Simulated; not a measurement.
# What SrNbO3 (Pm-3m) distorts into, part 2 of 3

Aim: this structure of SrNbO3 (Pm-3m) is to be tested for unstable modes, and one is followed downhill.

DFT PBEsol, scalar-relativistic, plane waves, PAW; PAW set soft_1.

So far, highest frequency on the path or at a solved wavevector (cm⁻¹): step 2 (the dispersion) 772. Also lowest frequency on the path (cm⁻¹): step 2 -95.3.

## 4. The mode frozen in, largest atomic shift 0.22 Å

The atoms are moved along the unstable eigenvector, the largest shift by 0.22 Å, with the cell fixed.

File input.yaml:

```yaml
crystal:
  lattice:
    - [4.0179897552, 4.0179897552, 0.0]
    - [4.0179897552, 0.0, 4.0179897552]
    - [4.0179897552, 0.0, -4.0179897552]
  atoms:
    - { symbol: Sr, position: [0.5, 0.25, 0.75] }
    - { symbol: Sr, position: [0.5, 0.75, 0.25] }
    - { symbol: Nb, position: [0.0, 0.0, 0.0] }
    - { symbol: Nb, position: [0.0, 0.5, 0.5] }
    - { symbol: O, position: [0.5, 0.7306416266, 0.7693583734] }
    - { symbol: O, position: [0.5, 0.2693583734, 0.2306416266] }
    - { symbol: O, position: [0.0387167468, 0.2112832532, 0.7112832532] }
    - { symbol: O, position: [-0.0387167468, 0.7887167468, 0.2887167468] }
    - { symbol: O, position: [0.0, 0.7306416266, 0.7693583734] }
    - { symbol: O, position: [0.0, 0.2693583734, 0.2306416266] }
kpoints:
  mp_grid: { grid: [10, 10, 10] }
hamiltonian:
  xc: pbesol
  pseudopotentials: { kind: paw, paw: { folder: soft_1 }, xc_functional: pbe }
scf:
  occupations: { method: methfessel_paxton, width: 0.2 }
output:
  forces: true
  stress: true
  eigenvalues: true
```

Command:

```bash
$ dft run input.yaml --threads 4 --pin off --max-ram 10240MiB --backend cpu --events-out ev --progress --plain --runs-dir out
```

Numbers of over 12 decimals in the logs are rounded to 6 here.

Log:

```text
[...]
Crystal: 10 atoms, lattice volume = 129.735 Å³
Basis set: ecut = 420 eV, 2637 PW (Γ), exchange–correlation on 80×80×80 points (8 copies of the dense FFT grid, shifted against one another)
Bands: 51, of which v1, the nominal top of the filled ones, is band 41 counted from 1 (40 counted from 0)
Symmetry: 8 space group operations
[...]
k-points: 171 of 1000
[...]
k-point 0: bands = [... 37 lower, 9.7436, 9.7771, 9.8423, 12.3949, 12.3974, 12.4339, 15.2562, 15.4456, ... 6 higher]
  k-point 1: bands = [... 37 lower, 9.7236, 9.7536, 9.8046, 12.5167, 12.5437, 12.5804, 15.3961, 15.5749, ... 6 higher]
  k-point 2: bands = [... 37 lower, 9.6254, 9.6380, 9.7208, 12.8439, 12.9123, 12.9439, 15.6247, 15.7270, ... 6 higher]
  k-point 170: bands = [... 37 lower, 9.0493, 9.1014, 9.5189, 13.5118, 14.1909, 14.8939, 14.9500, 15.2107, ... 6 higher]
[key lines of the parts left out:]
SCF converged after 9 iterations
Free energy (F): -19354.455342 eV
Fermi energy:    13.592108 eV
P = ⅓ Tr σ = -0.7647 GPa (-7.647 kbar)
```

Wall time 9.5 s (4 threads of Intel Xeon 6975P-C (Granite Rapids), shared host); peak memory 1.1 GiB; 37 s of CPU time.

Numbers from this step:

```
pressure                         : -0.7647 GPa
energy from the undistorted cell : -2.732 meV/atom
```

The energy, extrapolated to zero smearing, is -2.73 meV/atom against the undistorted cell.

The run ends at a pressure of -0.76 GPa, with forces up to 0.048 eV/Å.

## 5. Energy along the mode, all amplitudes (two of the runs are shown above)

An imaginary frequency means negative curvature, so the energy should fall and then rise again as anharmonic terms take over.

Numbers from this step:

```
depth at the lowest point sampled  : 2.732 meV/atom
largest atomic shift at that point : 0.22 Å
```

The energy from the parent by largest atomic shift:

```csv
largest atomic shift (Å),energy from the parent (meV/atom)
0.000,0
0.040,-0.159
0.080,-0.608
0.140,-1.62
0.220,-2.73
0.320,-0.809
0.450,16.1
```

Displacement at unit largest shift by atom:

```csv
atom,x (Å),y (Å),z (Å),size
Sr1,0.000,0.000,0.000,0.000
Sr2,0.000,0.000,0.000,0.000
Nb3,0.000,0.000,0.000,0.000
Nb4,0.000,0.000,0.000,0.000
O5,0.000,0.000,-0.707,0.707
O6,0.000,0.000,0.707,0.707
O7,-0.707,0.707,0.000,1.000
O8,0.707,-0.707,0.000,1.000
O9,0.000,0.000,-0.707,0.707
O10,0.000,0.000,0.707,0.707
```

The lowest of the steps tried is at 0.22 Å, 2.73 meV/atom below the parent; the bottom of the well need not coincide with a step.

## 6. Relaxing from the distorted cell

Starting from the lowest point found, all atoms and the cell are let go, so that strain and other modes of the same symmetry can join in.

Edit input.yaml of step 4 so:

```diff
@@ -27 +27,10 @@
   eigenvalues: true
+  write_density: true
+  write_potential: true
+  elf: true
+  volumetric_format: npy
+relax:
+  adjacent_minimum: "off"
+  f_tol: 0.002
+  max_steps: 120
+  cell: { stress_tol: 0.03 }
```

Log:

```text
[...]
Crystal: 10 atoms, lattice volume = 129.735 Å³
Basis set: ecut = 420 eV, 2637 PW (Γ), exchange–correlation on 80×80×80 points (8 copies of the dense FFT grid, shifted against one another)
Bands: 51, of which v1, the nominal top of the filled ones, is band 41 counted from 1 (40 counted from 0)
Symmetry: 8 space group operations
[...]
k-points: 171 of 1000
[...]
SCF iter   1: F=—  HF=-19355.765166 eV  |F-HF|=—  |Δ(HF+E_count)|=         —  Δρ=5.76e-2  dr2=5.06e0  ethr=3.10e-3  ⟨swp⟩=12.5  Hψ=50482  notcnv=0
[...]
SCF iter   9: F=-19354.455342 eV  HF=-19354.455342 eV  |F-HF|=4.88e-9  |Δ(HF+E_count)|=   1.93e-8  S|Δr|=    0.00e0  Δρ=3.05e-6  dr2=1.72e-8  ethr=1.22e-10  ⟨swp⟩=9.2  Hψ=58375  notcnv=0
SCF 1 converged in 9 iterations: F = -19354.455342 eV  dr2 = 1.72e-8
[...]
relax step   1: F+E_penalty+E_count = -19354.45534223 eV  Δ(F+E_penalty+E_count) = +0.000e0 eV  max|allowed force component| = 3.395e-2 eV/Å  Δτ_max = 0.0000 Å  P = -0.765 GPa  Ω = 129.735 Å³  (9 SCF iters, dr2 threshold 1.00e-7 eV, accepted)
Crystal: 10 atoms, lattice volume = 128.995 Å³
Basis set: ecut = 420 eV, 2573 PW (Γ), exchange–correlation on 80×80×80 points (8 copies of the dense FFT grid, shifted against one another)
[...]
iter 1 solved again at ethr=6.10e-6 eV; its pass at ethr=3.10e-3 eV (dr2=5.00e-3 eV) is discarded
[...]
SCF iter   6: F=-19354.459855 eV  HF=-19354.459855 eV  |F-HF|=2.28e-8  |Δ(HF+E_count)|=   1.45e-6  S|Δr|=    0.00e0  Δρ=1.03e-5  dr2=2.39e-7  ethr=1.22e-9  ⟨swp⟩=15.9  Hψ=77548  notcnv=0
SCF 2 converged in 6 iterations: F = -19354.459855 eV  dr2 = 2.39e-7
relax step   2: F+E_penalty+E_count = -19354.45985494 eV  Δ(F+E_penalty+E_count) = -4.513e-3 eV  max|allowed force component| = 4.608e-2 eV/Å  Δτ_max = 0.0175 Å  P = +0.261 GPa  Ω = 128.995 Å³  energy of the carried Pulay correction = +1.548e-3 eV  (6 SCF iters, dr2 threshold 1.00e-6 eV, accepted)
Crystal: 10 atoms, lattice volume = 129.002 Å³
Basis set: ecut = 420 eV, 2585 PW (Γ), exchange–correlation on 80×80×80 points (8 copies of the dense FFT grid, shifted against one another)
[...]
SCF iter   5: F=-19354.460730 eV  HF=-19354.460730 eV  |F-HF|=1.59e-7  |Δ(HF+E_count)|=   9.43e-7  S|Δr|=    0.00e0  Δρ=1.75e-5  dr2=4.79e-7  ethr=7.10e-10  ⟨swp⟩=13.2  Hψ=80877  notcnv=0
SCF 3 converged in 5 iterations: F = -19354.460730 eV  dr2 = 4.79e-7
relax step   3: F+E_penalty+E_count = -19354.46072990 eV  Δ(F+E_penalty+E_count) = -8.750e-4 eV  max|allowed force component| = 3.272e-2 eV/Å  Δτ_max = 0.0087 Å  P = +0.219 GPa  Ω = 129.002 Å³  energy of the carried Pulay correction = +1.535e-3 eV  (5 SCF iters, dr2 threshold 5.82e-7 eV, accepted)
[...]
relax step   4: F+E_penalty+E_count = -19354.46101158 eV  Δ(F+E_penalty+E_count) = -2.817e-4 eV  max|allowed force component| = 2.133e-2 eV/Å  Δτ_max = 0.0038 Å  P = +0.061 GPa  Ω = 129.096 Å³  energy of the carried Pulay correction = +1.338e-3 eV  (5 SCF iters, dr2 threshold 3.23e-7 eV, accepted)
[...]
relax step   5: F+E_penalty+E_count = -19354.46203908 eV  Δ(F+E_penalty+E_count) = -1.028e-3 eV  max|allowed force component| = 1.244e-3 eV/Å  Δτ_max = 0.0209 Å  P = -0.006 GPa  Ω = 129.036 Å³  energy of the carried Pulay correction = +1.463e-3 eV  (7 SCF iters, dr2 threshold 2.84e-8 eV, accepted)
[...]
relax step   6: F+E_penalty+E_count = -19354.46207165 eV  Δ(F+E_penalty+E_count) = -3.256e-5 eV  max|allowed force component| = 9.948e-5 eV/Å  Δτ_max = 0.0013 Å  P = +0.000 GPa  Ω = 129.024 Å³  energy of the carried Pulay correction = +1.488e-3 eV  (5 SCF iters, dr2 threshold 3.38e-9 eV, accepted)
[...]
relax step   7: F+E_penalty+E_count = -19354.46069452 eV  Δ(F+E_penalty+E_count) = +1.377e-3 eV  max|allowed force component| = 1.150e-4 eV/Å  Δτ_max = 0.0000 Å  P = -0.019 GPa  Ω = 129.024 Å³  stress off target by 3.21e-2 GPa  SCF on the basis re-selected at this cell (its energy is not comparable with the rows above)  (6 SCF iters)
[...]
relax step   8: F+E_penalty+E_count = -19354.46072887 eV  Δ(F+E_penalty+E_count) = -3.436e-5 eV  max|allowed force component| = 3.399e-5 eV/Å  Δτ_max = 0.0004 Å  P = -0.000 GPa  Ω = 129.009 Å³  energy of the carried Pulay correction = +3.146e-5 eV  (5 SCF iters, dr2 threshold 2.57e-9 eV, accepted)
[...]
SCF iter   5: F=-19354.460702 eV  HF=-19354.460702 eV  |F-HF|=7.28e-12  |Δ(HF+E_count)|=    0.00e0  S|Δr|=    0.00e0  Δρ=8.78e-8  dr2=1.91e-11  ethr=1.00e-12  ⟨swp⟩=12.2  Hψ=50132  notcnv=0
SCF 9 converged in 5 iterations: F = -19354.460702 eV  dr2 = 1.91e-11
relax step   9: F+E_penalty+E_count = -19354.46070165 eV  Δ(F+E_penalty+E_count) = +2.722e-5 eV  max|allowed force component| = 3.233e-5 eV/Å  Δτ_max = 0.0000 Å  P = -0.000 GPa  Ω = 129.009 Å³  stress off target by 1.27e-3 GPa  SCF on the basis re-selected at this cell (its energy is not comparable with the rows above)  (5 SCF iters)
[...]
SCF converged after 5 iterations
[...]
Free energy (F): -19354.460702 eV
[...]
Internal energy: -19354.460100 eV  (E = F + TS)
E sigma→0 (E₀):  -19354.460551 eV
Entropy (-TS):   -0.000601 eV (-0.060 meV/atom)
Fermi energy:    13.670635 eV
[...]
--- Forces (eV/Å), atoms counted from 1 ---
  atom   1  Sr    -0.00001212     0.00001212     0.00000000
  atom   2  Sr     0.00001212    -0.00001212     0.00000000
  atom   3  Nb    -0.00000000     0.00000000     0.00000000
  atom   4  Nb    -0.00000000     0.00000000     0.00000000
  atom   5  O      0.00000000     0.00000000    -0.00003233
  atom   6  O      0.00000000     0.00000000     0.00003233
  atom   7  O     -0.00000036     0.00000036     0.00000000
  atom   8  O      0.00000036    -0.00000036     0.00000000
  atom   9  O      0.00000000     0.00000000    -0.00003233
  atom  10  O      0.00000000     0.00000000     0.00003233
  max |Σ_I F_I| component: 0.00e0 eV/Å
--- Stress (GPa, compression-positive) ---
       -0.000312      -0.000958       0.000000
       -0.000958      -0.000312       0.000000
        0.000000       0.000000      -0.000802
  P = ⅓ Tr σ = -0.0005 GPa (-0.005 kbar)
--- Band table (eV; the first three rows and the last of 171) ---
  k-point 0: bands = [... 37 lower, 9.7598, 9.7860, 9.8659, 12.4728, 12.5010, 12.5338, 15.3509, 15.5996, ... 6 higher]
  k-point 1: bands = [... 37 lower, 9.7549, 9.7733, 9.8335, 12.5989, 12.6386, 12.6764, 15.4818, 15.7314, ... 6 higher]
  k-point 2: bands = [... 37 lower, 9.6810, 9.6834, 9.7515, 12.9254, 13.0003, 13.0325, 15.6907, 15.7746, ... 6 higher]
  k-point 170: bands = [... 37 lower, 9.1099, 9.1783, 9.5835, 13.6010, 14.2745, 14.9246, 14.9921, 15.2792, ... 6 higher]
--- Relaxed structure (7 steps of the walk, 7 accepted, 2 SCFs on fresh bases) ---
  F+E_penalty+E_count = -19354.46070165 eV   max|allowed force component| = 3.233e-5 eV/Å   (the final SCF, on the basis selected at the relaxed cell)
  cell:  # Å, volume = 129.0088 Å³
    - [4.006109, 4.006109, 0.0]
    - [4.015952, -0.00984333, 3.999586]
    - [4.015952, -0.00984333, -3.999586]
  atoms:
    - { symbol: Sr, position: [0.497563, 0.252437, 0.752437] }
    - { symbol: Sr, position: [0.502437, 0.747563, 0.247563] }
    - { symbol: Nb, position: [0, 0, 0] }
    - { symbol: Nb, position: [4.336808689942018e-19, 0.5, 0.5] }
    - { symbol: O, position: [0.500000, 0.727010, 0.772990] }
    - { symbol: O, position: [0.5, 0.272990, 0.227010] }
    - { symbol: O, position: [0.044446, 0.205554, 0.705554] }
    - { symbol: O, position: [-0.044446, 0.794446, 0.294446] }
    - { symbol: O, position: [0.0, 0.727010, 0.772990] }
    - { symbol: O, position: [2.168404344971009e-19, 0.272990, 0.227010] }
```

Elapsed: 75 s, on 4 threads; peak memory 1.1 GiB; 4.9 min of CPU time.

Relaxation path:

```csv
step,energy less that of the first step (eV),largest force component (eV/Å),pressure (GPa),volume (Å³)
1,0.0000,0.0340,-0.76,129.73
2,-0.0045,0.0461,0.26,129.00
3,-0.0054,0.0327,0.22,129.00
4,-0.0057,0.0213,0.06,129.10
5,-0.0067,0.0012,-0.01,129.04
6,-0.0067,0.0001,0.00,129.02
7*,-0.0054,0.0001,-0.02,129.02
8,-0.0054,0.0000,0.00,129.01
9*,-0.0054,0.0000,0.00,129.01
```

Relaxation steps marked * repeat the geometry before them on a plane-wave basis chosen anew for their cell, so energy and pressure can jump there.

Forces are held to the 8 operations that the run works with; a distortion that breaks them can't arise in this run.

```csv
"conventional cell, symmetrised",before,after,change
a (Å),5.682,5.665,-0.3 %
b (Å),8.036,7.999,-0.5 %
c (Å),5.682,5.693,+0.2 %
volume (Å³/atom),12.97,12.90,-0.6 %
```

The atoms that moved most (Å, as changes of fractional coordinates times the final cell):

```csv
atom,dx,dy,dz,length
O7,-0.023,0.023,0.000,0.033
O8,0.023,-0.023,0.000,0.033
O10,0.000,0.000,0.029,0.029
O9,0.000,0.000,-0.029,0.029
O6,0.000,0.000,0.029,0.029
O5,0.000,0.000,-0.029,0.029
Sr2,-0.010,0.010,0.000,0.014
Sr1,0.010,-0.010,0.000,0.014
```

Numbers from this step:

```
pressure        : -4.75e-4 GPa
volume per atom : 12.90 Å³
```

Valence density in the bc plane of the conventional cell at fractional x = 0.000, with atoms of Sr and Nb and O within 0.2 Å of it. It is the smooth field of the valence electrons, not physical close to the nuclei.

Ten even steps from '_' (0.0 e/Å³) to '@' (7.7 e/Å³), each cell a mean:
```
**==....==@@##::..--****==..__..--::..__--**
--::____::++==..__..----::______________..--
__________..________________________________
____________________________________________
____________________________________________
________..::::..______________..::::..______
______..------::____________..--::--::______
______..--::::::____________..--::::::______
______..::----..____________..::--::..______
________......__________________....________
____________________________________________
____________________________________________
..__________________....______..::..______..
++--..____....____::==++--....--%%**..__::==
**++....::++==....--****++....==@@##::..--**
```
Columns run along b (8.0 Å), rows up along c (5.7 Å), edges of the conventional cell, whose origin can differ from the input's. Atoms in or near the plane, at fractional coordinates: Sr at (0.75, 0.50), Sr at (0.25, 0.50), Nb at (0.00, 0.00), Nb at (0.50, 0.00), O at (0.25, 0.96), O at (0.75, 0.04).

ELF in the bc plane of the conventional cell at fractional x = 0.000, with atoms of Sr and Nb and O within 0.2 Å of it. It is the smooth field of the valence electrons, not physical close to the nuclei.

Ten even steps from '0' (0.01) to '9' (0.83), each cell a mean:
```
6846857837768448996377
8625989834786225773147
2213788521221101211012
1101122100111000000011
0001344200000014762000
0016999830000169998300
0039957971000398469600
0049714971000497249710
0028988950000289899500
0003899610000037885100
1100232100110001210001
1100000001111124543111
5311344212453158997224
8833798526887369788358
3755988737537458578375
```
Columns run along b (8.0 Å), rows up along c (5.7 Å), edges of the conventional cell, whose origin can differ from the input's. Atoms in or near the plane, at fractional coordinates: Sr at (0.75, 0.50), Sr at (0.25, 0.50), Nb at (0.00, 0.00), Nb at (0.50, 0.00), O at (0.25, 0.96), O at (0.75, 0.04).

Electrostatic potential energy in the bc plane of the conventional cell at fractional x = 0.000, with atoms of Sr and Nb and O within 0.2 Å of it. With pseudopotentials it is smooth inside the atoms' cores, unlike the true potential.

Ten even steps from '0' (-105 eV) to '9' (14 eV), each cell a mean:
```
3578656886435798789864
5789867997657899999976
8999999999889999999998
9999999999999999999999
9999989999999999889999
9998756899999986458999
9997200589999972005899
9997100489999971004899
9998412699999984127999
9999877899999998788999
9999999999999999999999
9999999999999999999999
7899999998778999889987
4689999987546897668875
3479767885334787568853
```
Columns run along b (8.0 Å; values clipped at the 3rd and 97th percentile), rows up along c (5.7 Å), edges of the conventional cell, whose origin can differ from the input's. Atoms in or near the plane, at fractional coordinates: Sr at (0.75, 0.50), Sr at (0.25, 0.50), Nb at (0.00, 0.00), Nb at (0.50, 0.00), O at (0.25, 0.96), O at (0.75, 0.04).

The distorted start has space group Imma; the relaxation ends in Imma.

## 7. The new phase in its own primitive cell

The relaxed structure is symmetrised, reduced to its primitive cell and relaxed tightly, as its phonons need.

File input.yaml:

```yaml
crystal:
  lattice:
    - [-2.8327466965, 3.9995859035, 2.8466672637]
    - [2.8327466965, -3.9995859035, 2.8466672637]
    - [2.8327466965, 3.9995859035, -2.8466672637]
  atoms:
    - { symbol: Sr, position: [0.252437088, 0.502437088, 0.75] }
    - { symbol: Sr, position: [0.747562912, 0.497562912, 0.25] }
    - { symbol: Nb, position: [0.0, 0.0, 0.0] }
    - { symbol: Nb, position: [0.5, 0.0, 0.5] }
    - { symbol: O, position: [0.727009909, 0.0, 0.227009909] }
    - { symbol: O, position: [0.272990091, 0.0, 0.772990091] }
    - { symbol: O, position: [0.2055543664, 0.9555543664, 0.25] }
    - { symbol: O, position: [0.7944456336, 0.0444456336, 0.75] }
    - { symbol: O, position: [0.727009909, 0.5, 0.727009909] }
    - { symbol: O, position: [0.272990091, 0.5, 0.272990091] }
kpoints:
  mp_grid: { grid: [10, 10, 10] }
hamiltonian:
  xc: pbesol
  pseudopotentials: { kind: paw, paw: { folder: soft_1 }, xc_functional: pbe }
scf:
  occupations: { method: methfessel_paxton, width: 0.2 }
output:
  forces: true
  stress: true
  eigenvalues: true
relax:
  adjacent_minimum: "off"
  f_tol: 0.001
  max_steps: 60
  cell: { stress_tol: 0.01 }
```

Log:

```text
[...]
Crystal: 10 atoms, lattice volume = 129.009 Å³
Basis set: ecut = 420 eV, 2557 PW (Γ), exchange–correlation on 80×80×80 points (8 copies of the dense FFT grid, shifted against one another)
Bands: 51, of which v1, the nominal top of the filled ones, is band 41 counted from 1 (40 counted from 0)
Symmetry: 8 space group operations
[...]
k-points: 171 of 1000
[...]
- { symbol: Nb, position: [0.0, 0.0, 0.0] }
    - { symbol: Nb, position: [0.500000, 0.0, 0.500000] }
    - { symbol: O, position: [0.727009909, -2.7755575615628914e-17, 0.227010] }
    - { symbol: O, position: [0.272990091, -8.326672684688674e-17, 0.772990091] }
    - { symbol: O, position: [0.205554, 0.955554, 0.250000] }
    - { symbol: O, position: [0.794446, 0.044446, 0.750000] }
    - { symbol: O, position: [0.727009909, 0.5, 0.727009909] }
    - { symbol: O, position: [0.272990, 0.5, 0.272990] }
[key lines of the parts left out:]
SCF converged after 7 iterations
Free energy (F): -19354.460702 eV
Fermi energy:    13.670637 eV
P = ⅓ Tr σ = -0.0005 GPa (-0.005 kbar)
```

Wall time 19 s (4 threads); peak memory 1.1 GiB; 74 s of CPU time.

Little changed from the start: no atom moved by 0.005 Å and no cell edge by 0.1 %.

Numbers from this step:

```
pressure : -4.69e-4 GPa
```

The largest force component left is 0.033 meV/Å and the pressure is 0.000 GPa, within the tolerances set. The cell now holds 12.90 Å³/atom.

(Part 2 of 3 ends here.)

[Logs are printed without paths, hosts, clocks, repeated set-up lines and the standing remarks that a program may print on its own settings, such as how far it seeks lower states.]

[Hosts, paths, dates, database ids (printed as entryN), source tags and the programs' standing remarks are cut or masked in the printed files.]
